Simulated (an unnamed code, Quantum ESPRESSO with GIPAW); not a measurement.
# Solid-state NMR of Cs2NaYCl6 by GIPAW, part 2 of 2

The task is to compute NMR shifts of Cs2NaYCl6 site by site and to simulate its spectra.

Quantum ESPRESSO with GIPAW; PBEsol.

So far. Step 3 (Magnetic response): Cs, Y and Na sit on cubic site symmetry, where the tensor must be isotropic. An axis of order three or more runs through Cl, so two principal values coincide and the skew is ±1. In this run the largest span is that of Cl (site symmetry 4mm), with principal values 623.3, 623.3 and 876.0 ppm.

### 4. Quadrupolar couplings

Level of this step: DFT, PBEsol, plane-wave PAW, default files, scalar-relativistic, field gradients (unnamed code).

35Cl has a quadrupole moment, which couples to the field gradient and broadens the lines. The gradient is a property of the ground-state density and needs no response; it is taken from a second code that counts the whole PAW charge. C_Q = eQV_zz/h, with Q = -0.08112 barn for 35Cl.

This step: DFT, PBEsol, plane-wave PAW, default files (PAW set soft_2), scalar-relativistic, field gradients (unnamed code), on the same atoms.

The input, input.yaml:

```yaml
crystal:
  lattice:
    - [0.0, 5.3698, 5.3698]
    - [5.3698, 0.0, 5.3698]
    - [5.3698, 5.3698, 0.0]
  atoms:
    - { symbol: Cs, position: [0.75, 0.75, 0.75] }
    - { symbol: Cs, position: [0.25, 0.25, 0.25] }
    - { symbol: "Y", position: [0.0, 0.0, 0.0] }
    - { symbol: Cl, position: [0.7568074669, 0.7568074669, 0.2431925331] }
    - { symbol: Cl, position: [0.2431925331, 0.2431925331, 0.7568074669] }
    - { symbol: Cl, position: [0.7568074669, 0.2431925331, 0.7568074669] }
    - { symbol: Cl, position: [0.2431925331, 0.7568074669, 0.7568074669] }
    - { symbol: Cl, position: [0.2431925331, 0.7568074669, 0.2431925331] }
    - { symbol: Cl, position: [0.7568074669, 0.2431925331, 0.2431925331] }
    - { symbol: Na, position: [0.5, 0.5, 0.5] }
kpoints:
  mp_grid: { grid: [3, 3, 3] }
scf:
  occupations: { method: fixed }
hamiltonian:
  xc: pbesol
  pseudopotentials: { kind: paw, frozen_core: stored }
output:
  forces: false
  stress: false
  efg:
    quadrupole_moments_barn: { Cs: -0.00343, Cl: -0.08112, Na: 0.104 }
```

Run with:

```bash
$ dft run input.yaml --threads 4 --pin off --max-ram 8192MiB --backend cpu --events-out ev --progress --plain --runs-dir out
```

Output:

```text
[... set-up, SCF cycles and energies left out ...]
--- PAW observables at the nuclei: V_zz in 10²¹ V/m², potentials from the cell's mean, atoms counted from 1 ---
  atom   1  Cs V_zz =    +0.000000   η = 0.0000   by run symmetry: forbidden   C_q = -0.0000 MHz
  atom   2  Cs V_zz =    +0.000000   η = 0.0000   by run symmetry: forbidden   C_q = -0.0000 MHz
  atom   3  Y  V_zz =    -0.000000   η = 0.0000   by run symmetry: forbidden
  atom   4  Cl V_zz =    +3.612043   η = 0.0000   by run symmetry: allowed   C_q = -7.0849 MHz
  atom   5  Cl V_zz =    +3.612043   η = 0.0000   by run symmetry: allowed   C_q = -7.0849 MHz
  atom   6  Cl V_zz =    +3.612043   η = 0.0000   by run symmetry: allowed   C_q = -7.0849 MHz
  atom   7  Cl V_zz =    +3.612043   η = 0.0000   by run symmetry: allowed   C_q = -7.0849 MHz
  atom   8  Cl V_zz =    +3.612043   η = 0.0000   by run symmetry: allowed   C_q = -7.0849 MHz
  atom   9  Cl V_zz =    +3.612043   η = 0.0000   by run symmetry: allowed   C_q = -7.0849 MHz
  atom  10  Na V_zz =    +0.000000   η = 0.0000   by run symmetry: forbidden   C_q = +0.0000 MHz
[the lines on potentials at the nuclei are left out]
```

Elapsed: 1.4 s, on 4 threads of Arm Neoverse V2, shared host; peak memory 0.65 GiB; 3.4 s of CPU time.

Among nuclei of half-integer spin the second-order effect is largest for 35Cl on Cl (spin 3/2, C_Q -7.08 MHz): at 9.4 T it moves the centre of gravity of the MAS line by -814 ppm from δ_iso, and by a quarter of that at twice the field, by δ_Q = −(3/40)(C_Q/ν0)²(1 + η²/3)[I(I+1) − 3/4]/[I²(2I−1)²] × 10⁶ ppm with ν0 = 39.3 MHz. A line so broad is out of reach of MAS and is recorded static.

### 5. NMR parameters by site

Spectra are read against a reference compound, and shifts rise as shieldings fall. A slope other than one corrects for the functional's tendency to overstate or understate differences of shielding.

Shifts follow from reference lines fitted to measured solids with this functional and these files. 23Na: δ = (539.3 − σ), zero at aqueous Na+, fitted to 4 measured values, from Na2Si2O5, NaCl, NaF and NaI, with a scatter of 2.1 ppm r.m.s., on σ without the shape term; 35Cl: δ = (909.6 − σ) / 1.084, zero at aqueous Cl-, fitted to 5 measured values, from AlCl3, CuCl, KCl, LiCl and NaCl, with a scatter of 4.3 ppm r.m.s., with σ taken with the shape term of a sphere (8.8 ppm here). Kinds of site that fitted badly were split off after the misses were seen, so the scatter is that of the points kept.

Covalently bonded atoms count as neighbours within 1.18 times the sum of their radii. Otherwise a cation's neighbours lie within 1.2 times its shortest bond (1.3 for large cations, each anion's radius taken off where they differ), and an anion's are the cations that count it.

| site | atom no. | atoms in cell | surroundings | bonds (Å) | δ_iso (ppm) | C_Q (MHz) | η_Q |
| --- | --- | --- | --- | --- | --- | --- | --- |
| Cs | 1 | 2 | CsCl12 | 3.798 | - | 0.00 | 0.00 |
| Y | 3 | 1 | YCl6 | 2.612 | - | - | - |
| Cl | 4 | 6 | bound to YNaCs4 | 2.61 to 3.80 | 178.3 | -7.08 | 0.00 |
| Na | 10 | 1 | NaCl6 | 2.758 | 0.5 | 0.00 | 0.00 |

Simulated spectrum, 23Na fast MAS, 14.1 T (158.9 MHz), lines broadened by 0.8 ppm; rigid lattice, with dipolar and J couplings and satellite transitions left out: a single narrow line at 0.6 ppm.

Simulated spectrum: 35Cl static powder, 20 T (83.5 MHz), central transition to second order, lines broadened by 21 ppm; rigid lattice, with dipolar and J couplings and satellite transitions left out.

δ (ppm), intensity and a bar:
```
      722       0.00 
      681       0.00 
      639       0.01 
      598       0.42 #############
      585       0.71 #####################
      560       0.41 ############
      519       0.27 ########
      478       0.22 #######
      440       0.19 ######
      398       0.17 #####
      357       0.16 #####
      319       0.15 #####
      278       0.14 ####
      237       0.14 ####
      196       0.13 ####
      158       0.13 ####
      116       0.13 ####
       75       0.13 ####
       37       0.13 ####
       -4       0.18 #####
      -45       0.19 ######
      -83       0.19 ######
     -124       0.20 ######
     -166       0.21 ######
     -207       0.22 ######
     -245       0.23 #######
     -286       0.25 #######
     -327       0.28 ########
     -365       0.32 #########
     -406       0.39 ############
     -448       0.61 ##################
     -470       1.00 ##############################
     -486       0.43 #############
     -527       0.01 
     -568       0.00 
     -606       0.00
```

Most prominent maxima (ppm: height): 585: 0.71, -470: 1.00.

### 6. What the settings change

Each row names what was changed: another mesh tests the sampling of the zone.

Changes of σ_iso (ppm) against the run above (PBEsol, cutoffs 75 and 450 Ry, mesh 3×3×3).

| run | f-sum miss | Cs | Y | Cl | Na |
| --- | --- | --- | --- | --- | --- |
| mesh 3×3×3 | 0.016 | +0.0 | +0.0 | +0.0 | +0.0 |

### 7. Results

| Item | Value |
| --- | --- |
| 23Na shift | 0.5 ppm |
| 35Cl shift | 178.3 ppm |
| 35Cl size of C_Q | 7.08 MHz |
| 89Y shielding without shape term | 2036.1 ppm |
| 133Cs shielding without shape term | 5575 ppm |

In words: 23Na has one site (NaCl6), with isotropic shift 0.5 ppm. 35Cl has one site (bound to YNaCs4), with isotropic shift 178.3 ppm and C_Q -7.08 MHz. A finer mesh and a higher cutoff were not carried through on these files. Spin-orbit coupling is missing, which matters for Cs. The scalar-relativistic files are used with non-relativistic response operators, which weighs most on the heavy atoms' own shieldings. This build of gipaw.x prints that it is not audited and that its numbers are no references by themselves. It also reports spline_ps as false although the input sets it; why was not traced. The field gradients use PAW files made for PBE. Without spin-orbit coupling, gradients at and beside the heavy atoms are unsure.

[Banner, clock, file and message-heading lines were taken out of the pw.x and gipaw.x logs.]

[Logs are printed without paths, hosts, clocks, repeated set-up lines and the standing remarks that a program may print on its own settings, such as how far it seeks lower states.]

[Hosts, paths, dates, database ids (printed as entryN), source tags and the programs' standing remarks are cut or masked in the printed files.]

[Where no reference line passes its bar on scatter, no shift is given, so a measured shift of this compound may stand uncompared.]

[This study's Quantum ESPRESSO runs used a patched development version (8.0dev).]
